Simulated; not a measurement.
# Decaying states in the gap of AgI

Wanted: the complex bands of AgI across its gap.

Calculated with an electronic-structure code; PBE DFT, plane waves, PAW files, in the first sound run; inputs show where later runs differ.

Report form: the programs' logs are mostly left out.

### Step 1. Set-up

The structure is tetragonal, space group I-4m2 (No. 119). The conventional cell has a = 4.789 Å, b = 4.789 Å, c = 6.390 Å, α = 90.00°, β = 90.00°, γ = 90.00°. Nearest to Ag lie 4 I at 2.88 Å. Nearest to I lie 4 Ag at 2.88 Å. Farther neighbours and most contacts between anions are not listed.

### Step 2. The bulk crystal and its band edges

The energy window and the wavevectors of the next steps follow from the band edges, so these are searched first, off the mesh as well.

File input.yaml:

```yaml
crystal:
  lattice:
    - [-2.39458, 2.39458, 3.194773]
    - [2.39458, -2.39458, 3.194773]
    - [2.39458, 2.39458, -3.194773]
  atoms:
    - { symbol: Ag, position: [0.25, 0.75, 0.5] }
    - { symbol: I, position: [0.0, 0.0, 0.0] }
kpoints:
  mp_grid: { grid: [7, 7, 7] }
  band_path: { path: [VBM, CBM], npoints: 30 }
scf:
  occupations: { method: fixed }
hamiltonian:
  xc: pbe
output:
  eigenvalues: true
```

On the command line:

```console
> dft run input.yaml --threads 2 --pin off --max-ram 4096MiB --backend cpu --events-out ev --progress --plain --runs-dir out
```

Run time: 15 s. Hardware: 2 threads of Arm Neoverse N1, shared host; peak memory 0.36 GiB.

Numbers from this step:

| Quantity | Value |
| --- | --- |
| free energy | -15104.0034 eV |
| Fermi energy | 5.883 eV |
| gap on the k-mesh | 1.290 eV |
| gap on path | 1.290 eV, by band count; negative where bands overlap |
| direct gap on path | 1.290 eV |
| edge places on path | 0, 0 1/A along the path |

Levels at VBM (eV): -3.87, -3.87, -3.85, -2.86, -2.82, -0.08, -0.08, 0.00, 1.29, 5.83, 5.83, 5.90.

The searched edges give 1.29 eV, as on the mesh.

### Step 3. Decaying states in the gap, plane (001), k-mesh 7×7×7

This step: PBE DFT, plane waves, PAW files; complex bands by layer matching along the plane's normal.

The same crystal is laid in a cell whose first two vectors span the (001) plane (indices of the standard conventional cell, whose axes can be ordered otherwise than in the bulk input). At fixed energy and wavevector in the plane the solver finds all kz, real and complex. A few wavevectors are listed, (0, 0) and (0.5, 0) in units of the plane's reciprocal vectors; the slowest state needn't be among them.

File input.yaml:

```yaml
crystal:
  lattice:
    - [4.78916, 0.0, 0.0]
    - [0.0, 4.78916, 0.0]
    - [2.39458, 2.39458, 3.194773]
  atoms:
    - { symbol: Ag, position: [0.25, 0.75, 0.5] }
    - { symbol: I, position: [0.0, 0.0, 0.0] }
kpoints:
  mp_grid: { grid: [7, 7, 7] }
scf:
  occupations: { method: fixed }
hamiltonian:
  xc: pbe
output:
  eigenvalues: true
  transmission:
    leads: [[0, 0]]
    kpoints: [[0.0, 0.0], [0.5, 0.0]]
    e_range: [-1.0, 2.29]
    de: 0.05
```

It took 42 s on 2 threads; peak memory 0.52 GiB; 76 s of CPU time.

This step gave:

```
level to which the leads are filled                       : 0.6450 eV from the Fermi level
decay constant at the filling level, zone centre          : 0.1299 Å⁻¹
decay constant at the filling level, slowest listed point : 0.1299 Å⁻¹
```

K parallel (0, 0); values up to 1.5 1/Å, a degenerate pair printed once or twice; energies at which all values exceed this have no row. Table of Im kz of the slowest decaying states by energy, zero at the highest filled level on the SCF mesh:

```
energy (eV)  decay 1 (Å⁻¹)  decay 2 (Å⁻¹)  decay 3 (Å⁻¹)  decay 4 (Å⁻¹)
     -1.000          0.858           1.17           1.32           1.44
     -0.800          0.862           1.16           1.34           1.43
     -0.600          0.864           1.15           1.37           1.43
     -0.400          0.865           1.14           1.40           1.43
     -0.200          0.865           1.14           1.42           1.42
      0.000        0.00149          0.135          0.135          0.863
      0.200         0.0984          0.242          0.859           1.11
      0.400          0.123          0.307          0.852           1.10
      0.600          0.130          0.355          0.842           1.09
      0.800          0.124          0.392          0.829           1.08
      1.000          0.105          0.422          0.811           1.07
      1.200         0.0634          0.446          0.789           1.05
      1.400          0.466          0.763           1.04           1.43
      1.600          0.482          0.733           1.03           1.44
      1.800          0.495          0.700           1.01           1.45
      2.000          0.505          0.664          0.998           1.46
      2.200          0.512          0.624          0.984           1.47
```

K parallel (0, 0). Re kz of states that move upwards against energy, zero at the highest filled level on the SCF mesh:

```
energy (eV)  channel 1 (Å⁻¹)  channel 2 (Å⁻¹)  channel 3 (Å⁻¹)
      -1.00           -0.537           -0.537           -0.377
      -0.90           -0.496           -0.496           -0.344
      -0.80           -0.456           -0.456           -0.312
      -0.65           -0.394           -0.394           -0.265
      -0.55           -0.351           -0.351           -0.234
      -0.45           -0.306           -0.306           -0.203
      -0.35           -0.256           -0.256           -0.171
      -0.20           -0.165           -0.165           -0.121
      -0.10          -0.0814          -0.0616          -0.0616
       0.00                -                -                -
       0.10                -                -                -
       0.25                -                -                -
       0.35                -                -                -
       0.45                -                -                -
       0.55                -                -                -
       0.70                -                -                -
       0.80                -                -                -
       0.90                -                -                -
       1.00                -                -                -
       1.15                -                -                -
       1.25                -                -                -
       1.35           0.0544                -                -
       1.45           0.0916                -                -
       1.60            0.133                -                -
       1.70            0.157                -                -
       1.80            0.179                -                -
       1.90            0.201                -                -
       2.05            0.232                -                -
       2.15            0.252                -                -
       2.25            0.272                -                -
```

K parallel (0.5, 0); values up to 1.5 1/Å, a degenerate pair printed once or twice; energies at which all values exceed this have no row. Table of Im kz of the slowest decaying states by energy, zero at the highest filled level on the SCF mesh:

```
energy (eV)  decay 1 (Å⁻¹)  decay 2 (Å⁻¹)  decay 3 (Å⁻¹)  decay 4 (Å⁻¹)
      -1.00          0.724           1.06           1.15           1.48
      -0.85          0.674           1.11           1.40              -
      -0.75          0.480           1.12           1.32              -
      -0.60         0.0618           1.04           1.12              -
      -0.50          0.131           1.03           1.13           1.14
      -0.35          0.187          0.898           1.13           1.35
      -0.20          0.224          0.870           1.14           1.43
      -0.10          0.243          0.860           1.14           1.46
       0.00          0.259          0.854           1.14           1.48
       0.05          0.266          0.851           1.14           1.50
       0.15          0.278          0.846           1.15              -
       0.30          0.293          0.840           1.15              -
       0.45          0.304          0.835           1.16              -
       0.55          0.309          0.832           1.16              -
       0.70          0.315          0.826           1.17              -
       0.80          0.318          0.823           1.18              -
       0.95          0.319          0.817           1.15           1.22
       1.10          0.319          0.811           1.04           1.34
       1.20          0.317          0.807           1.01           1.38
       1.35          0.312          0.800          0.964           1.42
       1.45          0.307          0.796          0.939           1.44
       1.60          0.298          0.788          0.906           1.46
       1.75          0.286          0.780          0.876           1.47
       1.85          0.277          0.775          0.858           1.47
       2.00          0.259          0.766          0.831           1.47
       2.10          0.245          0.760          0.814           1.47
       2.25          0.220          0.751          0.790           1.46
```

At the listed wavevectors the last open channel is at -0.05 eV and the next at +1.30 eV on the grid. At +0.65 eV, the grid energy nearest the filling level (the middle of the gap on the SCF mesh), the slowest state at the listed wavevectors decays with κ = 0.130 Å⁻¹, its amplitude falling by e over 7.7 Å. Through 1 nm of this crystal that state's transmission falls by exp(−2 × 0.130 Å⁻¹ × 10 Å) = 0.074.

### Step 4. Decay over the two-dimensional zone

The listed points could miss the slowest state, so one energy near mid-gap is solved on a mesh of 16×16.

input.yaml, the sections that differ from step 3:

```yaml
output:
  eigenvalues: true
  transmission: { leads: [[0, 0]], kmesh: [16, 16], e_range: [0.65, 0.66], de: 0.05 }
# crystal, kpoints, scf, hamiltonian: as in step 3
```

It took 1.9 min on 2 threads; peak memory 0.5 GiB.

Numbers from this step:

```
least decay constant on the mesh : 0.1299 Å⁻¹
```

Slowest decay constant (1/Å; 0 where a channel is open) over k1 and k2. At 0.6500 eV from the Fermi level.

Ten even steps from '_' (0.130) to '@' (0.511):
```
@@%%@@@@@@@@**++==++**@@@@@@@@%%
@@@@##%%@@%%**++==++**%%@@%%##@@
@@@@%%######**======**######%%@@
@@@@@@##**##++======++##**##@@@@
@@@@%%####**++==--==++**####%%@@
##******++++==------==++++******
++++++======--::__::--======++++
==========----______----========
++++++======--::__::--======++++
##******++++==------==++++******
@@@@%%####**++==--==++**####%%@@
@@@@@@##**##++======++##**##@@@@
@@@@%%######**======**######%%@@
@@@@##%%@@%%**++==++**%%@@%%##@@
@@%%@@@@@@@@**++==++**@@@@@@@@%%
%%@@@@@@@@@@##++==++##@@@@@@@@@@
```
Columns: k1 (b1) from -0.5 to 0.438; rows upwards: k2 (b2) from -0.5 to 0.438.

The least value on the mesh is 0.130 Å⁻¹ at +0.65 eV. At that energy the listed points give about 0.130 Å⁻¹ by interpolation, so the mesh holds no clearly slower state.

### Step 5. Decaying states in the gap, plane (100), k-mesh 9×9×9

The same for the (100) plane, at (0, 0) and (0.5, 0), to see how the decay depends on direction.

File input.yaml:

```yaml
crystal:
  lattice:
    - [4.78916, 0.0, 0.0]
    - [0.0, 6.389546, 0.0]
    - [2.39458, 3.194773, 2.39458]
  atoms:
    - { symbol: Ag, position: [0.5, 0.25, 0.0] }
    - { symbol: I, position: [0.0, 0.0, 0.0] }
kpoints:
  mp_grid: { grid: [9, 9, 9] }
scf:
  occupations: { method: fixed }
hamiltonian:
  xc: pbe
output:
  eigenvalues: true
  transmission:
    leads: [[0, 0]]
    kpoints: [[0.0, 0.0], [0.5, 0.0]]
    e_range: [-1.0, 2.29]
    de: 0.08
```

The job ended after 76 s (2 threads; peak memory 0.67 GiB).

Numbers from this step:

```
free energy                                               : -15104.0036 eV
level to which the leads are filled                       : 0.6451 eV from the Fermi level
decay constant at the filling level, zone centre          : 0.1255 Å⁻¹
decay constant at the filling level, slowest listed point : 0.1255 Å⁻¹
```

K parallel (0, 0); values up to 1.5 1/Å, a degenerate pair printed once or twice; energies at which all values exceed this have no row. The Im kz of the slowest decaying states by energy, zero at the highest filled level on the SCF mesh:

```
energy (eV)  decay 1 (Å⁻¹)  decay 2 (Å⁻¹)  decay 3 (Å⁻¹)  decay 4 (Å⁻¹)
      -1.00          0.282          0.756          0.840           1.03
      -0.84          0.296          0.754          0.836           1.13
      -0.68          0.307          0.751          0.829           1.14
      -0.52          0.316          0.747          0.818           1.14
      -0.36          0.322          0.742          0.803           1.15
      -0.20          0.327          0.737          0.782           1.15
      -0.04         0.0434          0.178          0.331          0.730
       0.12         0.0926          0.147          0.333          0.411
       0.28          0.113          0.225          0.334          0.605
       0.44          0.123          0.280          0.334          0.643
       0.60          0.126          0.325          0.333          0.674
       0.84          0.118          0.330          0.382          0.683
       1.00          0.103          0.327          0.417          0.672
       1.16         0.0737          0.323          0.451          0.659
       1.32          0.318          0.486          0.644          0.763
       1.48          0.312          0.528          0.622          0.775
       1.64          0.305          0.587          0.783          0.890
       1.80          0.297          0.602          0.788          0.850
       1.96          0.288          0.625          0.765          0.790
       2.12          0.278          0.658          0.659          0.778
       2.28          0.267          0.621          0.655          0.738
```

K parallel (0, 0). Table of Re kz of states that move upwards by energy, zero at the highest filled level on the SCF mesh:

```
energy (eV)  channel 1 (Å⁻¹)  channel 2 (Å⁻¹)  channel 3 (Å⁻¹)
      -1.00           -0.796           -0.500           -0.286
      -0.84           -0.715           -0.446           -0.247
      -0.68           -0.631           -0.391           -0.209
      -0.52           -0.539           -0.335           -0.169
      -0.36           -0.431           -0.274           -0.127
      -0.20           -0.284           -0.201          -0.0777
      -0.04          -0.0906                -                -
       0.12                -                -                -
       0.28                -                -                -
       0.44                -                -                -
       0.60                -                -                -
       0.68                -                -                -
       0.84                -                -                -
       1.00                -                -                -
       1.16                -                -                -
       1.32           0.0376                -                -
       1.48            0.100                -                -
       1.64            0.143                -                -
       1.80            0.182                -                -
       1.96            0.218                -                -
       2.12            0.253                -                -
       2.28            0.289                -                -
```

K parallel (0.5, 0); values up to 1.5 1/Å, a degenerate pair printed once or twice; energies at which all values exceed this have no row. Table of Im kz of the slowest decaying states by energy, zero at the highest filled level on the SCF mesh:

```
energy (eV)  decay 1 (Å⁻¹)  decay 2 (Å⁻¹)  decay 3 (Å⁻¹)  decay 4 (Å⁻¹)
      -1.00          0.647          0.882           1.00           1.24
      -0.84          0.705          0.962          0.970           1.15
      -0.68         0.0762          0.763           1.09           1.12
      -0.52          0.152          0.714           1.10           1.17
      -0.36          0.194          0.691           1.09           1.22
      -0.20          0.223          0.676           1.09           1.18
      -0.04          0.244          0.664           1.08           1.18
       0.12          0.261          0.654           1.08           1.18
       0.28          0.273          0.645           1.07           1.18
       0.44          0.283          0.636           1.07           1.19
       0.60          0.290          0.627           1.06           1.20
       0.84          0.298          0.612           1.05           1.20
       1.00          0.301          0.601           1.05           1.21
       1.16          0.302          0.590           1.04           1.21
       1.32          0.302          0.578           1.03           1.22
       1.48          0.300          0.565           1.03           1.22
       1.64          0.298          0.552           1.02           1.23
       1.80          0.294          0.537           1.01           1.23
       1.96          0.288          0.522           1.00           1.23
       2.12          0.282          0.505          0.993           1.23
       2.28          0.273          0.487          0.983           1.24
```

At the listed wavevectors the last open channel is at -0.04 eV and the next at +1.32 eV on the grid. At +0.68 eV, the grid energy nearest the filling level (the middle of the gap on the SCF mesh), the slowest state at the listed wavevectors decays with κ = 0.126 Å⁻¹, its amplitude falling by e over 8.0 Å; the first such run, plane (001), gave 0.130 Å⁻¹.

### Step 6. Band edges at another level

The geometry of step 2 again, with the functional changed.

Total energies of two functionals don't compare.

This step: LDA DFT, plane waves, PAW files.

The edges again with LDA, at the same atoms.

File input.yaml:

```yaml
crystal:
  lattice:
    - [-2.39458, 2.39458, 3.194773]
    - [2.39458, -2.39458, 3.194773]
    - [2.39458, 2.39458, -3.194773]
  atoms:
    - { symbol: Ag, position: [0.25, 0.75, 0.5] }
    - { symbol: I, position: [0.0, 0.0, 0.0] }
kpoints:
  mp_grid: { grid: [7, 7, 7] }
  band_path: { path: [VBM, CBM], npoints: 30 }
scf:
  occupations: { method: fixed }
hamiltonian:
  xc: lda
output:
  eigenvalues: true
```

Run time: 18 s. Hardware: 2 threads; peak memory 0.36 GiB.

This step gave:

```yaml
free_energy: -14814.1710 eV
fermi_energy: 5.560 eV
gap_on_the_k_mesh: 1.004 eV
gap_on_path: 1.004 eV, by band count; negative where bands overlap
direct_gap_on_path: 1.004 eV
```

Levels at VBM (eV): -3.91, -3.91, -3.88, -2.89, -2.85, -0.09, -0.09, 0.00, 1.00, 5.71, 5.71, 5.77.

The searched edges give 1.00 eV, as on the mesh.

Between step 2 and this run (LDA) the value for the gap on the k-mesh moves from 1.29 eV to 1.00 eV.

(Continued in part 2 of 2.)

[Logs are printed without paths, hosts, clocks, repeated set-up lines and the standing remarks that a program may print on its own settings, such as how far it seeks lower states.]

[Hosts, paths, dates, database ids (printed as entryN), source tags and the programs' standing remarks are cut or masked in the printed files.]
